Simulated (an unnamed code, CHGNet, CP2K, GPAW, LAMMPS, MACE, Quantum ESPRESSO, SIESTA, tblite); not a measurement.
# Glassy 85GeO2-7MgO-7K2O (mol %) (79 atoms) in GPAW

Wanted: GPAW inputs and outputs for glassy 85GeO2-7MgO-7K2O (mol %) (79 atoms), checked against a plane-wave reference.

Calculated with GPAW 26.7.0; the method is named at each step.

## (1) The starting structure

The cell holds 79 atoms: 23 Ge, 2 Mg, 4 K and 50 O. Its edges and angles: a = 10.745 Å, b = 10.745 Å, c = 10.745 Å, α = 90.0°, β = 90.0°, γ = 90.0°. 79 atoms (23 Ge, 2 Mg, 4 K, 50 O) placed at random at 3.57 g/cm³, melted at 4000 K for 10 ps at fixed volume with the Morse and Coulomb pair potential with partial charges (Pedone, Malavasi, Menziani, Cormack and Segre, J. Phys. Chem. B 110, 11780 (2006)). Quenched from 4000 K to 300 K at 20 K/ps and fixed volume, held 10 ps at zero pressure.

The yardstick, on the same geometry:

- method: Kohn-Sham DFT, PBE, SSSP efficiency 1.3.0 pseudopotentials, plane waves (Quantum ESPRESSO 7.5); sssp-pbe-1.3.0-efficiency, cutoffs 60/480 Ry, Γ point
- r.m.s. force component: 1.183 eV/Å
- longest force: 4.892 eV/Å
- pressure: 4.448 GPa
- gap (highest filled to lowest empty level): 1.025 eV
- time: 4.2 min on 4 MPI ranks of Arm Neoverse V1, shared host
- CPU time: 17 min

## (2) PBE, LCAO dzp, h 0.18 Å

Method: Kohn-Sham DFT, PBE, PAW, atomic orbitals (dzp).

The input, run.py:

```python
import numpy as np
from ase.io import read
from gpaw import GPAW, FermiDirac

atoms = read("structure.xyz")
atoms.calc = GPAW(
    mode="lcao",
    basis="dzp",
    h=0.18,
    xc="PBE",
    kpts={"size": (1, 1, 1), "gamma": True},
    occupations=FermiDirac(0.05),
    maxiter=200,
    symmetry={"point_group": False},
    txt="gpaw.txt",
)
energy = atoms.get_potential_energy(force_consistent=True)
forces = atoms.get_forces()
print(f"energy {energy:.6f} eV")
print("forces (eV/A)")
for i, (a, f) in enumerate(zip(atoms, forces)):
    print(f"{i:4d} {a.symbol:2s} {f[0]:10.5f} {f[1]:10.5f} {f[2]:10.5f}")
print(f"Fermi level {atoms.calc.get_fermi_level():.4f} eV")
for k in range(len(atoms.calc.get_ibz_k_points())):
    for s in range(atoms.calc.get_number_of_spins()):
        e = atoms.calc.get_eigenvalues(kpt=k, spin=s)
        n = np.searchsorted(e, atoms.calc.get_fermi_level())
        print(f"k {k} spin {s} levels about the Fermi level:", np.round(e[max(n - 6, 0):n], 4).tolist(), "|", np.round(e[n:n + 6], 4).tolist())
```

The input, structure.xyz:

```xyz
79
Lattice="10.74457 0.00000 0.00000 0.00000 10.74457 0.00000 0.00000 0.00000 10.74457" Properties=species:S:1:pos:R:3 pbc="T T T"
Ge 8.99675 6.76865 1.54990
Ge 1.76963 3.26345 10.42213
Ge 9.82924 10.28954 4.39539
Ge 2.09487 9.92766 2.66025
Ge 8.92498 3.77951 2.21951
Ge 1.32212 6.83376 3.23089
Ge 2.91328 10.15770 7.45028
Ge 5.50745 2.73600 5.79068
Ge 2.33308 2.47587 5.94390
Ge 5.20252 0.13882 3.44396
Ge 5.17953 7.15803 10.28986
Ge 8.01899 4.93380 5.24561
Ge 6.83892 4.69753 9.19563
Ge 7.45920 1.71698 8.46855
Ge 1.35371 7.17544 6.62209
Ge 1.66186 3.56623 2.83345
Ge 7.87663 0.57365 1.74567
Ge 5.93165 7.73835 2.75781
Ge 6.15922 9.46339 7.94819
Ge 8.78712 7.95335 6.74297
Ge 10.01276 2.34017 6.59835
Ge 9.12816 9.31382 9.98944
Ge 1.33104 0.08349 10.23603
Mg 10.26934 5.35961 8.79959
Mg 3.60835 5.06993 8.34993
K 5.28579 6.56762 6.11280
K 4.85246 1.42387 10.15083
K 1.49736 7.51024 10.53086
K 5.17276 4.23669 2.00085
O 6.38066 2.12334 7.14858
O 9.56836 9.04188 5.56569
O 9.06509 1.80143 7.98601
O 3.16095 3.51380 9.47811
O 0.65381 10.01329 3.69259
O 3.92069 3.11700 6.11688
O 8.81656 5.11119 1.14430
O 5.26742 7.90725 1.11239
O 3.70451 6.63252 9.69998
O 6.81711 0.12679 8.73405
O 8.27224 6.48198 5.88330
O 6.96893 2.94186 9.59103
O 2.34275 5.93014 7.08561
O 5.57525 5.01428 8.13471
O 8.27955 2.27323 1.78940
O 0.71946 4.68055 10.06433
O 5.51723 1.49102 4.53775
O 2.08241 8.70761 7.06574
O 1.17535 7.07616 4.89619
O 3.53292 0.00849 3.11163
O 10.54128 7.09367 7.34262
O 2.34780 3.21413 1.32029
O 9.22131 7.83859 0.21511
O 9.88844 1.00172 5.43546
O 1.04007 1.74589 10.25999
O 2.21080 8.16813 2.58482
O 8.75876 8.77316 8.40193
[... 19 atom lines left out ...]
O 1.84345 5.23185 2.99376
O 5.83860 8.28277 9.14621
O 6.30201 5.75082 10.48058
O 6.48284 4.07542 5.39861
```

On the command line:

```
$ OMP_NUM_THREADS=1 python run.py > output.txt
```

The program printed:

```text
energy -438.287815 eV
forces (eV/A)
   0 Ge   -2.38925    1.26845    1.54626
   1 Ge   -1.24037    4.80320   -2.01560
   2 Ge    0.00054    1.48094    1.22967
   3 Ge   -1.56635   -1.80249    3.13180
   4 Ge    3.86531   -0.93689   -0.35159
   5 Ge   -2.53635    0.52683   -0.21640
   6 Ge   -0.33486    0.14323   -1.76810
   7 Ge    3.62013   -2.24013    0.69326
   8 Ge   -1.28498   -1.04899    0.18824
   9 Ge    1.86255    0.22849    0.89818
  10 Ge    1.49248   -1.40305    0.89680
  11 Ge    1.18704   -3.61654   -0.12648
  12 Ge    1.50475    0.34003   -0.38056
  13 Ge   -1.63092    1.04170   -1.46657
  14 Ge    0.08561    1.04561   -1.66016
  15 Ge   -5.41461   -0.12999   -1.16274
  16 Ge    1.43053   -0.54217    0.77823
  17 Ge   -0.94693   -2.54673   -1.44870
  18 Ge    1.10618   -0.72078   -0.03161
  19 Ge    0.13837    1.45840    0.82993
  20 Ge   -3.81203   -0.71809   -2.48835
  21 Ge   -1.36284   -1.47131    0.86748
  22 Ge   -1.32509    1.22597    1.03473
  23 Mg   -0.76880    0.11579   -0.77021
[...]
71 O     0.84415   -2.07148    1.21001
  72 O     2.56568    1.74637    1.58212
  73 O     1.76330    0.71150   -0.79879
  74 O     1.64949   -1.10767    0.20054
  75 O     2.66687    1.80164   -0.06368
  76 O     0.88610    0.36849    0.14661
  77 O     0.37704    0.30114    3.16380
  78 O    -0.47669    2.59566   -1.32164
Fermi level 3.1161 eV
k 0 spin 0 levels about the Fermi level: [2.2126, 2.3254, 2.3759, 2.538, 2.6601, 2.7443] | [3.4786, 4.7992, 5.1327, 5.5202, 5.6848, 5.8308]
```

gpaw.txt:

```text
Input parameters:
  mode=LCAO(),
  basis={'default': 'dzp'},
  h=0.18,
  kpts=MonkhorstPack(size=(1, 1, 1), gamma=True),
  maxiter=200,
  occupations=Occupations(name='fermi-dirac', width=0.05, fixmagmom=False),
  symmetry=Symmetry(point_group=False),
  xc=XC(name='PBE')
Unit cell  # Å
| periodic |         x |         y |         z |   lengths |    angles |
|----------|-----------|-----------|-----------|-----------|-----------|
|      yes | 10.744570 |  0.000000 |  0.000000 | 10.744570 | 90.000000 |
|      yes |  0.000000 | 10.744570 |  0.000000 | 10.744570 | 90.000000 |
|      yes |  0.000000 |  0.000000 | 10.744570 | 10.744570 | 90.000000 |
Number of symmetries: 1
Symmetry operations  # r_c * U_cc + t_c -> r_c
|   | kind |            matrix            |
|---|------|------------------------------|
| 0 |  E   |  1, 0, 0,  0, 1, 0,  0, 0, 1 |
BZ-sampling:
  Number of BZ points: 1
  Number of IBZ points: 1
  Monkhorst-Pack size: [1, 1, 1]
  Monkhorst-Pack shift: [0, 0, 0]
[... lines left out ...]
  MSR1-Mixer
occupation numbers:
  Fermi-Dirac:
    width: 0.0500  # eV
FastPoissonSolver using
    Stencil: 6*3+1=19 point O(h^6) finite-difference Laplacian
xc functional:
  name: PBE with 2 nearest neighbor stencil
interpolation: tri-quintic # 5. degree polynomial
convergence criteria:
- Maximum [total energy] change in last 3 cyles: 0.0005 eV / valence electron
- Maximum integral of absolute [dens]ity change: 0.0001 electrons / valence electron
- Maximum integral of absolute [eigenst]ate change: 4e-08 eV^2 / valence electron
maximum number of iterations: 200
SCF iterations
|iter     |      energy | eigst |  dens |
|---------|-------------|-------|-------|
|iter:   1| -502.908738 |      c|       |
|iter:   2| -487.169056 |      c| -0.78 |
|iter:   3| -439.236046 |      c| -0.83 |
|iter:   4| -438.510864 |      c| -1.45 |
|iter:   5| -438.427115 |      c| -1.74 |
|iter:   6| -438.313958c|      c| -2.19 |
|iter:   7| -438.291811c|      c| -2.66 |
|iter:   8| -438.287501c|      c| -2.91 |
|iter:   9| -438.287242c|      c| -3.36 |
|iter:  10| -438.287200c|      c| -3.82 |
|iter:  11| -438.287212c|      c| -4.26c|
Converged in 11 steps
Energy contributions relative to reference atoms: (reference = -1491716.588315)
Energy contributions:
  Kinetic:        1420.651959
  Coulomb:       -1245.325412
  Zero:             14.664627
  External:          0.000000
  Xc:             -628.277783
  Entropy:          -0.001206
  Spinorbit:         0.000000
  ----------------------------
  Free energy:    -438.287815
  Extrapolated:   -438.287212
dipole moment: (31.811371, -16.548076, 89.482280)  # |e|*Ang
Fermi level: 3.116
Eigenvalues  # (at kpt = [0.000, 0.000, 0.000])
| band index |      eig [eV] | occ [0-2] |
|------------|---------------|-----------|
|          0 |       -71.745 |     2.000 |
|        ... |               |           |
|        216 |         2.014 |     2.000 |
|        217 |         2.144 |     2.000 |
[...]
|        231 |         6.209 |     0.000 |
|        ... |               |           |
|        272 |        10.483 |     0.000 |
Gap: 0.734 eV
Transition (v -> c):
  (s=0, k=0, n=223, [0.00, 0.00, 0.00]) -> (s=0, k=0, n=224, [0.00, 0.00, 0.00])
No difference between direct/indirect transitions
```

Hardware: 1 thread of Arm Neoverse V1, shared host.

Banners, paths, timers and routine set-up lines are dropped from the logs unmarked, and long logs keep their key lines alone; longer cuts are marked.

Numbers from this run, and their distance from the reference:

```
r.m.s. force component                           : 1.546 eV/Å
r.m.s. difference of force components            : 454.8 meV/Å
longest difference of force vectors              : 1724 meV/Å
force difference over r.m.s. force               : 38.46 %
slope of forces against the reference's          : 1.28
correlation of force components                  : 0.9795
gap (highest filled to lowest empty level) : 0.7343 eV
gap difference                                   : -0.2911 eV
```

This run lies far from the reference in forces at the same functional. Basis and potentials both differ; the latter hold 448 valence electrons against the reference's 662.

Length of the force difference by element (eV/Å):

```tsv
element	atoms	mean	most
Ge	23	0.55	1.1
K	4	0.15	0.17
Mg	2	0.14	0.14
O	50	0.82	1.7
```

Levels nearest the highest filled one (eV from it): -0.53, -0.42, -0.37, -0.21, -0.08, 0.00, 0.73, 2.05, 2.39, 2.78, 2.94, 3.09.

A closer look about Ge20, which has 5 bonded neighbours where the commonest count for Ge is 4: 9 atoms, nearest first, numbered in the order of the input, with positions taken from that point.

```tsv
atom	x	y	z	distance (Å)	bonds	Fx	Fy	Fz (eV/Å)
Ge20	0.00	0.00	0.00	0.00	5	0.14	1.46	0.83
O40	-0.51	-1.47	-0.86	1.78	3	-0.72	1.14	-0.09
O31	0.78	1.09	-1.18	1.78	2	0.32	-1.06	0.25
O56	-0.03	0.82	1.66	1.85	2	-0.70	0.03	-0.74
O58	-1.79	0.78	-0.11	1.96	3	1.17	-1.31	-2.22
O50	1.75	-0.86	0.60	2.04	3	-3.55	-0.74	2.03
Ge19	-2.63	1.51	1.21	3.26	4	1.11	-0.72	-0.03
Ge15	3.31	-0.78	-0.12	3.40	4	0.09	1.05	-1.66
Ge12	-0.77	-3.02	-1.50	3.46	4	1.19	-3.62	-0.13
```

Atoms are counted from 1 here, from 0 in the log.

Forces lie 38 % from the reference's.

## (3) PBE, plane waves 500 eV

Method: Kohn-Sham DFT, PBE, PAW, plane waves.

Edit run.py of step 2 so:

```diff
@@ -2,3 +2,4 @@
 from ase.io import read
-from gpaw import GPAW, FermiDirac
+from gpaw import GPAW, FermiDirac, PW
+from ase.parallel import parprint as print
 
@@ -6,5 +7,3 @@
 atoms.calc = GPAW(
-    mode="lcao",
-    basis="dzp",
-    h=0.18,
+    mode=PW(500),
     xc="PBE",
@@ -14,2 +13,3 @@
     symmetry={"point_group": False},
+    nbands=399,
     txt="gpaw.txt",
@@ -22,2 +22,6 @@
     print(f"{i:4d} {a.symbol:2s} {f[0]:10.5f} {f[1]:10.5f} {f[2]:10.5f}")
+stress = -atoms.get_stress(voigt=False) * 160.21766
+print("stress (GPa, compression positive)")
+for row in stress:
+    print(" ".join(f"{x:10.4f}" for x in row))
 print(f"Fermi level {atoms.calc.get_fermi_level():.4f} eV")
```

structure.xyz is that of step 2.

On the command line:

```
$ OMP_NUM_THREADS=1 mpirun -np 2 gpaw python run.py > output.txt
```

The program printed:

```text
energy -466.020985 eV
forces (eV/A)
   0 Ge   -2.08932    1.31833    1.45631
   1 Ge   -1.01598    4.46719   -1.82865
   2 Ge    0.14709    1.42090    1.22200
   3 Ge   -1.55282   -1.72715    2.60516
   4 Ge    3.73144   -0.72120   -0.13038
   5 Ge   -2.51255    0.41807   -0.03407
   6 Ge   -0.22605    0.18115   -1.50245
   7 Ge    3.46052   -2.10924    0.70605
   8 Ge   -1.09141   -1.18730    0.10571
   9 Ge    1.68433    0.22810    0.57082
  10 Ge    1.48598   -1.15735    0.74696
  11 Ge    1.22529   -3.64200   -0.20019
[...]
74 O     1.47346   -0.98355    0.14848
  75 O     2.34553    1.59164   -0.03067
  76 O     0.67765    0.35782    0.16459
  77 O     0.23618    0.33336    2.62145
  78 O    -0.29771    2.27841   -1.20441
stress (GPa, compression positive)
   -5.5268     0.8874    -0.4705
    0.8874    -6.9458    -0.1922
   -0.4705    -0.1922    -5.0045
Fermi level 2.9777 eV
k 0 spin 0 levels about the Fermi level: [2.0179, 2.1165, 2.1871, 2.2873, 2.4549, 2.4713] | [3.4561, 4.7717, 5.0953, 5.4731, 5.6314, 5.7802]
```

gpaw.txt:

```text
Input parameters:
  mode=PW(ecut=500.0),
  kpts=MonkhorstPack(size=(1, 1, 1), gamma=True),
  maxiter=200,
  nbands=399,
  occupations=Occupations(name='fermi-dirac', width=0.05, fixmagmom=False),
  symmetry=Symmetry(point_group=False),
  xc=XC(name='PBE')
[... lines left out ...]
  Converge bands: occupied
[... lines left out ...]
  Fermi-Dirac:
[... lines left out ...]
convergence criteria:
- Maximum [total energy] change in last 3 cyles: 0.0005 eV / valence electron
[... lines left out ...]
Converged in 12 steps
[... lines left out ...]
  Free energy:    -466.020985
[... lines left out ...]
Fermi level: 2.978
[... lines left out ...]
|------------|---------------|-----------|
|          0 |       -71.661 |     2.000 |
|        ... |               |           |
|        216 |         1.815 |     2.000 |
|        217 |         1.967 |     2.000 |
[...]
|        ... |               |           |
[...]
Gap: 0.985 eV
Transition (v -> c):
  (s=0, k=0, n=223, [0.00, 0.00, 0.00]) -> (s=0, k=0, n=224, [0.00, 0.00, 0.00])
No difference between direct/indirect transitions
Stress tensor  # eV/Ang^3
|         x |         y |        z |
|-----------|-----------|----------|
[...]
| -0.005539 |  0.043352 | 0.001200 |
|  0.002937 |  0.001200 | 0.031235 |
```

Compared with the plane-wave run:

| Quantity | Value |
| --- | --- |
| r.m.s. force component | 1.37 eV/Å |
| r.m.s. difference of force components | 243 meV/Å |
| longest difference of force vectors | 932.5 meV/Å |
| force difference over r.m.s. force | 20.55 % |
| slope of forces against the reference's | 1.15 |
| correlation of force components | 0.9926 |
| gap (highest filled to lowest empty level) | 0.9848 eV |
| gap difference | -0.0406 eV |
| pressure | -5.826 GPa |
| pressure difference | -10.27 GPa |

This run lies far from the reference in forces at the same functional. Basis and potentials both differ; the latter hold 448 valence electrons against the reference's 662.

Against the first run (38 %), the force difference from the reference is 21 %.

The run ends at a pressure of -5.83 GPa, with forces up to 5.3 eV/Å.

## (4) PBE, LCAO dzp, h 0.25 Å

Method: Kohn-Sham DFT, PBE, PAW, atomic orbitals (dzp).

Edit run.py of step 3 so:

```diff
@@ -2,4 +2,3 @@
 from ase.io import read
-from gpaw import GPAW, FermiDirac, PW
-from ase.parallel import parprint as print
+from gpaw import GPAW, FermiDirac
 
@@ -7,3 +6,5 @@
 atoms.calc = GPAW(
-    mode=PW(500),
+    mode="lcao",
+    basis="dzp",
+    h=0.25,
     xc="PBE",
@@ -13,3 +14,2 @@
     symmetry={"point_group": False},
-    nbands=399,
     txt="gpaw.txt",
@@ -22,6 +22,2 @@
     print(f"{i:4d} {a.symbol:2s} {f[0]:10.5f} {f[1]:10.5f} {f[2]:10.5f}")
-stress = -atoms.get_stress(voigt=False) * 160.21766
-print("stress (GPa, compression positive)")
-for row in stress:
-    print(" ".join(f"{x:10.4f}" for x in row))
 print(f"Fermi level {atoms.calc.get_fermi_level():.4f} eV")
```

structure.xyz is that of step 3.

On the command line:

```
$ OMP_NUM_THREADS=1 python run.py > output.txt
```

The program printed:

```text
energy -412.666553 eV
forces (eV/A)
   0 Ge   -2.39132    1.28533    1.56782
   1 Ge   -1.26557    4.77826   -2.01349
   2 Ge    0.02776    1.49564    1.21975
   3 Ge   -1.54414   -1.80542    3.19471
   4 Ge    3.87802   -0.94478   -0.38551
   5 Ge   -2.53984    0.54118   -0.22451
[...]
76 O     1.13574    0.56140    0.04663
  77 O     0.82488    0.43686    3.43434
  78 O    -0.37560    2.93202   -1.71933
Fermi level 3.1235 eV
k 0 spin 0 levels about the Fermi level: [2.2196, 2.3327, 2.382, 2.5479, 2.6692, 2.7545] | [3.4834, 4.8099, 5.1429, 5.5306, 5.6957, 5.8431]
```

gpaw.txt:

```text
Input parameters:
  mode=LCAO(),
  basis={'default': 'dzp'},
  h=0.25,
  kpts=MonkhorstPack(size=(1, 1, 1), gamma=True),
  maxiter=200,
  occupations=Occupations(name='fermi-dirac', width=0.05, fixmagmom=False),
[... lines left out ...]
  Fermi-Dirac:
[... lines left out ...]
convergence criteria:
- Maximum [total energy] change in last 3 cyles: 0.0005 eV / valence electron
[... lines left out ...]
Converged in 11 steps
[... lines left out ...]
  Free energy:    -412.666553
[... lines left out ...]
Fermi level: 3.123
[... lines left out ...]
|        ... |               |           |
|        272 |        10.496 |     0.000 |
Gap: 0.729 eV
Transition (v -> c):
  (s=0, k=0, n=223, [0.00, 0.00, 0.00]) -> (s=0, k=0, n=224, [0.00, 0.00, 0.00])
No difference between direct/indirect transitions
```

Numbers from this run, and their distance from the reference:

```
r.m.s. force component                           : 1.609 eV/Å
r.m.s. difference of force components            : 556.1 meV/Å
longest difference of force vectors              : 2133 meV/Å
force difference over r.m.s. force               : 47.03 %
slope of forces against the reference's          : 1.315
correlation of force components                  : 0.9665
gap (highest filled to lowest empty level) : 0.7289 eV
gap difference                                   : -0.2965 eV
energy less the same-level run's                 : 324.3 meV/atom
r.m.s. force difference from the same-level run  : 237.1 meV/Å
```

This is a coarse setting, run to see what it loses.

Against the first run (38 %), the force difference from the reference is 47 %: the grid matters here.

The forces add up to 4.1 eV/Å instead of zero, usually a sign of too coarse a grid.

[end of part 1 of 2]

[Also dropped from logs without a mark: logging warnings of Python, and SIESTA's first energy breakdown and zero terms.]

[Logs are printed without paths, hosts, clocks, repeated set-up lines and the standing remarks that a program may print on its own settings, such as how far it seeks lower states.]

[Hosts, paths, dates, database ids (printed as entryN), source tags and the programs' standing remarks are cut or masked in the printed files.]
